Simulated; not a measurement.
# CdPS3 (C2/m): a band-gap study from LDA to G0W0 at the band limit, part 3 of 3

Aim: a best estimate of the quasiparticle gap of CdPS3 (C2/m), with each correction and its cost laid out.

Density functionals, hybrids, G0W0, plane waves, PAW. Known limits of the many-body steps: not at the basis limit; no spin-orbit coupling; coarse k mesh.

So far. Step 10 (G0W0, 4×4×2 mesh, 865 empty bands, screening to 150 eV …): Against the run with 4×4×2 mesh, 402 empty bands, screening to 90 eV, PAW set soft_1 files, the gap moves by +0.03 eV.

In doubt: masses and optical values from hybrid runs of this build are listed as unsure (steps 12, 15), which bears on the screening that GW takes from such a start.

**11. G0W0@LDA, 2×2×2 mesh, 402 empty bands, screening to 90 eV, PAW set soft_1 files**

Level of this step: G0W0 on LDA, plane waves, PAW; PAW set soft_1.

Only the mesh changes. It samples the long-range screening, which converges on its own terms. Bands and cutoff differ from the step before, so it is read against an earlier run that matches them.

File input.yaml:

```yaml
crystal:
  lattice:
    - [3.0560551965, -5.2941096503, -0.0068003025]
    - [3.0560551965, 5.2941096503, -0.0068003025]
    - [-1.9866538658, 0.0, 6.4138179339]
  atoms:
    - { symbol: Cd, position: [0.3322660722, 0.6677339278, 0.0] }
    - { symbol: Cd, position: [0.6677339278, 0.3322660722, 0.0] }
    - { symbol: P, position: [0.0566823479, 0.0566823479, 0.1739263278] }
    - { symbol: P, position: [0.9433176521, 0.9433176521, 0.8260736722] }
    - { symbol: S, position: [0.4036490254, 0.085201799, 0.2628025565] }
    - { symbol: S, position: [0.914798201, 0.5963509746, 0.7371974435] }
    - { symbol: S, position: [0.234917457, 0.234917457, 0.7408559568] }
    - { symbol: S, position: [0.765082543, 0.765082543, 0.2591440432] }
    - { symbol: S, position: [0.5963509746, 0.914798201, 0.7371974435] }
    - { symbol: S, position: [0.085201799, 0.4036490254, 0.2628025565] }
kpoints:
  mp_grid: { grid: [2, 2, 2] }
hamiltonian:
  xc: lda
  pseudopotentials: { kind: paw, paw: { folder: soft_1 }, xc_functional: pbe }
scf:
  occupations: { method: fixed }
gw:
  n_empty_bands: 402
  ecut_chi: 90
  qp_bands: [v3, c3]
  qp_kpoints: band_edges
  screening: { model: contour_deformation }
```

On the command line:

```console
$ dft run input.yaml --threads 24 --pin off --max-ram 82944MiB --backend cuda --events-out ev --progress --plain --runs-dir out --devices 1 --max-vram 78GiB
```

Numbers of over 12 decimals in the logs are rounded to 6 here.

What it wrote:

```text
GPUs: using 1 of 1 available (devices: 1).
[...]
Crystal: 10 atoms, lattice volume = 207.396 Å³
Basis set: ecut = 420 eV, 4025 PW (Γ)
Bands: 53, of which v1, the nominal top of the filled ones, is band 43 counted from 1 (42 counted from 0)
Symmetry: 4 space group operations
[...]
k-points: 6 of 8
[...]
1    42      6.2592   -19.5713     2.3239   -16.8811  0.7540     5.8909     5.8929  root
[...]
5    43      6.3146   -19.4705     2.5000   -16.5443  0.7508     5.8854     5.8884  root
     5    44      9.5443    -9.4082    -4.3800   -14.6307  0.7815    10.3972    10.3868  root
     5    45      9.6699    -9.6979    -4.3287   -14.8552  0.7653    10.5099    10.4984  root
     5    46     10.0301    -9.7907    -4.4099   -15.0251  0.7610    10.8668    10.8546  root
[key lines of the parts left out:]
SCF converged after 9 iterations
Free energy (F): -22908.940130 eV
Fermi energy:    6.676859 eV
```

The job ended after 3.4 s (1 × NVIDIA GB200 (shared by 2 runs) with 24 threads of Arm Neoverse V2, shared host; peak memory 1.5 GiB; 7.8 s of CPU time).

Numbers from this step:

```
bands summed                                 : 445
RPA ε∞ on this mesh (eigenvalues)            : 5.395, 8.600, 8.637
plane waves in the screening matrix          : 409
G0W0 gap on the mesh                         : 2.957 eV
k of the valence top                         : -0.5, -0.5, 0
k of the conduction bottom                   : 0, 0, 0
starting gap on the mesh                     : 1.763 eV
least direct G0W0 gap on the computed points : 3.428 eV
```

Against the run with 4×4×2 mesh, 402 empty bands, screening to 90 eV, PAW set soft_1 files, the gap moves by −0.018 eV.

**12. G0W0@HSE06, 4×4×2 mesh, 402 empty bands, screening to 90 eV, PAW set soft_1 files**

The same correction from a different start measures what one shot leaves open.

This step: G0W0 on HSE06, plane waves, PAW; PAW set soft_1.

Edit input.yaml of step 11 so:

```diff
@@ -17,6 +17,6 @@
 kpoints:
-  mp_grid: { grid: [2, 2, 2] }
+  mp_grid: { grid: [4, 4, 2] }
 hamiltonian:
-  xc: lda
-  pseudopotentials: { kind: paw, paw: { folder: soft_1 }, xc_functional: pbe }
+  xc: hse06
+  pseudopotentials: { kind: paw, paw: { folder: soft_1 } }
 scf:
```

What it wrote:

```text
GPUs: using 1 of 1 available (devices: 1).
[...]
Crystal: 10 atoms, lattice volume = 207.396 Å³
Basis set: ecut = 420 eV, 4025 PW (Γ)
Bands: 53, of which v1, the nominal top of the filled ones, is band 43 counted from 1 (42 counted from 0)
Symmetry: 4 space group operations
[...]
k-points: 14 of 32
[...]
5    43      6.0566   -19.3414     2.0360   -17.1707  0.7922     5.9218     5.9220  root
     5    44      9.9996    -8.5986    -3.7790   -12.6917  0.8234    10.3144    10.3137  root
     5    45     10.1962    -7.7864    -3.7656   -11.8629  0.8156    10.5080    10.5072  root
[...]
13    43      5.8345   -19.3003     2.1832   -16.9635  0.7893     5.6807     5.6810  root
    13    44     10.4466    -9.0254    -3.9872   -13.3870  0.8188    10.8222    10.8211  root
    13    45     10.5082    -9.2527    -3.9451   -13.6290  0.8035    10.9412    10.9394  root
    13    46     10.8205    -9.4320    -4.0100   -13.9007  0.7993    11.2813    11.2791  root
```

Elapsed: 33 s, on 1 × NVIDIA GB200 (shared by 2 runs) with 24 threads; peak memory 2.4 GiB.

This step gave:

| Item | Value |
| --- | --- |
| bands summed | 445 |
| RPA ε∞ on this mesh (eigenvalues) | 3.955, 5.318, 5.323 |
| plane waves in the screening matrix | 409 |
| G0W0 gap on the mesh | 3.586 eV |
| k of the valence top | -0.5, -0.5, 0 |
| k of the conduction bottom | 0, 0, 0 |
| starting gap on the mesh | 3.130 eV |
| least direct G0W0 gap on the computed points | 4.066 eV |

Against the run with 4×4×2 mesh, 402 empty bands, screening to 90 eV, PAW set soft_1 files on LDA, the gap moves by +0.61 eV, while the start moved by +1.35 eV.

**13. G0W0@LDA, 4×4×2 mesh, 402 empty bands, screening to 90 eV, plasmon pole, PAW set soft_1 files**

A plasmon pole stands in for the full frequency dependence of the screening; this run shows what that costs in accuracy.

This step: G0W0 on LDA, plane waves, PAW; PAW set soft_1.

Edit input.yaml of step 12 so:

```diff
@@ -19,4 +19,4 @@
 hamiltonian:
-  xc: hse06
-  pseudopotentials: { kind: paw, paw: { folder: soft_1 } }
+  xc: lda
+  pseudopotentials: { kind: paw, paw: { folder: soft_1 }, xc_functional: pbe }
 scf:
@@ -28,2 +28,2 @@
   qp_kpoints: band_edges
-  screening: { model: contour_deformation }
+  screening: { model: godby_needs }
```

What it wrote:

```text
GPUs: using 1 of 1 available (devices: 1).
[...]
Crystal: 10 atoms, lattice volume = 207.396 Å³
Basis set: ecut = 420 eV, 4025 PW (Γ)
Bands: 53, of which v1, the nominal top of the filled ones, is band 43 counted from 1 (42 counted from 0)
Symmetry: 4 space group operations
[...]
k-points: 14 of 32
[...]
5    44      9.1266    -9.2188    -3.8709   -13.9023  0.8087     9.9427     9.9393  root
     5    45      9.4579    -8.1297    -3.9970   -12.8361  0.8021    10.1705    10.1674  root
[...]
13    43      6.2995   -19.2913     2.3289   -16.5480  0.7779     5.8839     5.8850  root
    13    44      9.5446    -9.6185    -4.1131   -14.6344  0.8048    10.4516    10.4474  root
    13    45      9.6633    -9.7596    -4.2022   -14.8490  0.7907    10.5565    10.5505  root
    13    46     10.0227    -9.8442    -4.2899   -15.0249  0.7875    10.9180    10.9135  root
[key lines of the parts left out:]
SCF converged after 9 iterations
```

Run time: 11 s. Hardware: 1 × NVIDIA GB200 (shared by 2 runs) with 24 threads; peak memory 2.4 GiB; 61 s of CPU time.

This step gave:

* bands summed: 445
* plasmon-pole fit frequency: 23.91 eV
* RPA ε∞ on this mesh (eigenvalues): 4.994, 7.297, 7.304
* plane waves in the screening matrix: 409
* G0W0 gap on the mesh: 2.988 eV
* k of the valence top: -0.5, -0.5, 0
* k of the conduction bottom: 0, 0, 0
* starting gap on the mesh: 1.777 eV
* least direct G0W0 gap on the computed points: 3.464 eV

Against the run with 4×4×2 mesh, 402 empty bands, screening to 90 eV, PAW set soft_1 files, the gap moves by +0.013 eV.

**14. G0W0@LDA, 4×4×2 mesh, 402 empty bands, screening to 90 eV, hard PAW files**

Other atomic data (hard PAW) test the pseudisation: the cutoff goes from 420 to 600 eV, with the same valence electrons.

This step: G0W0 on LDA, plane waves, PAW.

Edit input.yaml of step 13 so:

```diff
@@ -20,3 +20,3 @@
   xc: lda
-  pseudopotentials: { kind: paw, paw: { folder: soft_1 }, xc_functional: pbe }
+  pseudopotentials: { kind: paw, source: dft }
 scf:
@@ -28,2 +28,2 @@
   qp_kpoints: band_edges
-  screening: { model: godby_needs }
+  screening: { model: contour_deformation }
```

What it wrote:

```text
GPUs: using 1 of 1 available (devices: 1).
[...]
Crystal: 10 atoms, lattice volume = 207.396 Å³
Basis set: ecut = 600 eV, 6905 PW (Γ)
Bands: 53, of which v1, the nominal top of the filled ones, is band 43 counted from 1 (42 counted from 0)
Symmetry: 4 space group operations
[...]
k-points: 14 of 32
[...]
5    44      9.1278    -9.2252    -3.9176   -13.9091  0.7941     9.9004     9.8942  root
     5    45      9.4592    -8.1429    -4.0052   -12.8495  0.7853    10.1668    10.1606  root
[...]
13    43      6.3023   -19.2894     2.3253   -16.5485  0.7552     5.8842     5.8867  root
    13    44      9.5459    -9.6262    -4.1710   -14.6425  0.7885    10.3999    10.3912  root
    13    45      9.6656    -9.7989    -4.2275   -14.8803  0.7692    10.5307    10.5195  root
    13    46     10.0243    -9.8711    -4.3293   -15.0479  0.7641    10.8842    10.8718  root
[key lines of the parts left out:]
SCF converged after 9 iterations
```

The job ended after 12 s (1 × NVIDIA GB200 (shared by 2 runs) with 24 threads; peak memory 2.5 GiB).

Numbers from this step:

```yaml
bands_summed: 445
rpa_eps_infinity_on_this_mesh_eigenvalues: 4.995, 7.297, 7.305
plane_waves_in_the_screening_matrix: 409
g0w0_gap_on_the_mesh: 2.962 eV
k_of_the_valence_top: -0.5, -0.5, 0
k_of_the_conduction_bottom: 0, 0, 0
starting_gap_on_the_mesh: 1.777 eV
least_direct_g0w0_gap_on_the_computed_points: 3.435 eV
```

Against the run with 4×4×2 mesh, 402 empty bands, screening to 90 eV, PAW set soft_1 files, the gap moves by −0.013 eV.

**15. G0W0@PBE0, 4×4×2 mesh, 402 empty bands, screening to 90 eV, PAW set soft_1 files**

This step: G0W0 on PBE0, plane waves, PAW; PAW set soft_1.

Edit input.yaml of step 14 so:

```diff
@@ -19,4 +19,4 @@
 hamiltonian:
-  xc: lda
-  pseudopotentials: { kind: paw, source: dft }
+  xc: pbe0
+  pseudopotentials: { kind: paw, paw: { folder: soft_1 } }
 scf:
```

What it wrote:

```text
GPUs: using 1 of 1 available (devices: 1).
[...]
Crystal: 10 atoms, lattice volume = 207.396 Å³
Basis set: ecut = 420 eV, 4025 PW (Γ)
Bands: 53, of which v1, the nominal top of the filled ones, is band 43 counted from 1 (42 counted from 0)
Symmetry: 4 space group operations
[...]
k-points: 14 of 32
[...]
5    43      5.6863   -19.3364     1.9289   -17.5449  0.8054     5.8237     5.8238  root
     5    44     10.3408    -8.5676    -3.6968   -12.3269  0.8341    10.4032    10.4032  root
     5    45     10.5413    -7.7574    -3.6716   -11.4934  0.8269    10.6058    10.6057  root
[...]
13    43      5.4553   -19.3137     2.0841   -17.3497  0.8026     5.5754     5.5755  root
    13    44     10.7952    -9.0006    -3.8965   -13.0204  0.8297    10.9186    10.9185  root
    13    45     10.8684    -9.2152    -3.8376   -13.2355  0.8158    11.0513    11.0510  root
    13    46     11.1894    -9.4141    -3.8975   -13.5194  0.8119    11.3976    11.3972  root
```

Run time: 31 s. Hardware: 1 × NVIDIA GB200 (shared by 2 runs) with 24 threads; peak memory 2.3 GiB.

Numbers from this step:

| Item | Value |
| --- | --- |
| bands summed | 445 |
| RPA ε∞ on this mesh (eigenvalues) | 3.706, 4.884, 4.891 |
| plane waves in the screening matrix | 409 |
| G0W0 gap on the mesh | 3.779 eV |
| k of the valence top | -0.5, -0.5, 0 |
| k of the conduction bottom | 0, 0, 0 |
| starting gap on the mesh | 3.825 eV |
| least direct G0W0 gap on the computed points | 4.260 eV |

Against the run with 4×4×2 mesh, 402 empty bands, screening to 90 eV, PAW set soft_1 files on HSE06, the gap moves by +0.19 eV, while the start moved by +0.70 eV.

**16. The ladder**

Times are wall times on 1 × NVIDIA GB200 (shared by 2 runs) with 24 threads of Arm Neoverse V2, shared host, good to a factor of about two. G0W0 rows are gaps on the mesh, lowered by the amount that the mesh misses the start's edges, a rough step that assumes the same correction there.

```
                                   level  gap (eV)  least direct gap (eV)   time
                                     LDA      1.78                   2.26  3.2 s
                                 LDA+SOC      1.78                   2.25    4 s
                                   HSE06      3.13                   3.61  7.9 s
                                    PBE0      3.83                   4.31  8.5 s
              G0W0@LDA (142 empty bands)      2.98                      -  5.4 s
              G0W0@LDA (402 empty bands)      2.98                      -  7.7 s
              G0W0@LDA (865 empty bands)      3.01                      -   22 s
       G0W0@LDA (402 empty bands, 2×2×2)      2.96                      -  3.4 s
            G0W0@HSE06 (402 empty bands)      3.59                      -   33 s
G0W0@LDA (402 empty bands, plasmon pole)      2.99                      -   11 s
    G0W0@LDA (402 empty bands, hard PAW)      2.96                      -   12 s
             G0W0@PBE0 (402 empty bands)      3.78                      -   31 s
```

**17. Adding up the best estimate**

```
                       term      eV  running total (eV)
 G0W0 on the mesh, top rung   3.010               3.010
 to the limit (rungs level)  +0.000               3.010
spin-orbit change, from LDA  −0.001               3.009
```

Changes that are not added in, each against a run with equal bands and cutoff:

```
                                                 change      eV
the coarser 2×2×2 mesh (change of the correction alone)  −0.004
                                            start HSE06   +0.61
                plasmon pole in place of full frequency   +0.01
                                         hard PAW files   −0.01
                                             start PBE0   +0.80
```

**18. Summary of results**

- LDA gap: 1.78 eV, indirect
- HSE06: 3.13 eV
- PBE0: 3.83 eV
- G0W0, top rung on the mesh: 3.01 eV
- best estimate, G0W0@LDA with spin-orbit change: 3.01 eV
- GW settings of the top rung: 4×4×2 mesh, 865 empty bands, screening to 150 eV, PAW set soft_1 files
- known limits: one-shot GW, static lattice; coarse k mesh

The best estimate for G0W0@LDA is 3.01 eV, indirect by LDA+SOC, against 1.78 eV at the start (both with spin-orbit coupling). The rungs lie within 0.03 eV of each other (2.983, 2.975 and 3.010 eV), no line can be drawn, and the top one is taken as the limit, which leaves about that much open. Of the changes left open the largest, +0.80 eV, comes from starting at PBE0. Among the functionals HSE06 comes nearest: +0.12 eV from the estimate. That ranking leans on the start chosen for G0W0. The RPA ε∞ on the GW mesh averages 6.5 against 6.7 from perturbation theory, which takes a denser mesh of its own and holds the xc response as well. All runs took 2.8 min, 75 % of it in G0W0. The 4×4×2 mesh is coarse for this cell (its supercell is 13 Å along the shortest edge). The RPA ε∞ on it, from the LDA start, is 4.99 and 7.27; such meshes misread the long-range screening, most where the gap is narrow.

[Paths, hosts, dates, memory and timing lines, banners, echoed tables and standing remarks are left out of the program output.]

[Logs are printed without paths, hosts, clocks, repeated set-up lines and the standing remarks that a program may print on its own settings, such as how far it seeks lower states.]

[Runs of the session that timed out or met a known fault of the program may be left out.]

[Cells called generated may have been cut or substituted from an entry of the Crystallography Open Database or the Materials Project.]

[Hosts, paths, dates, database ids (printed as entryN), source tags and the programs' standing remarks are cut or masked in the printed files.]
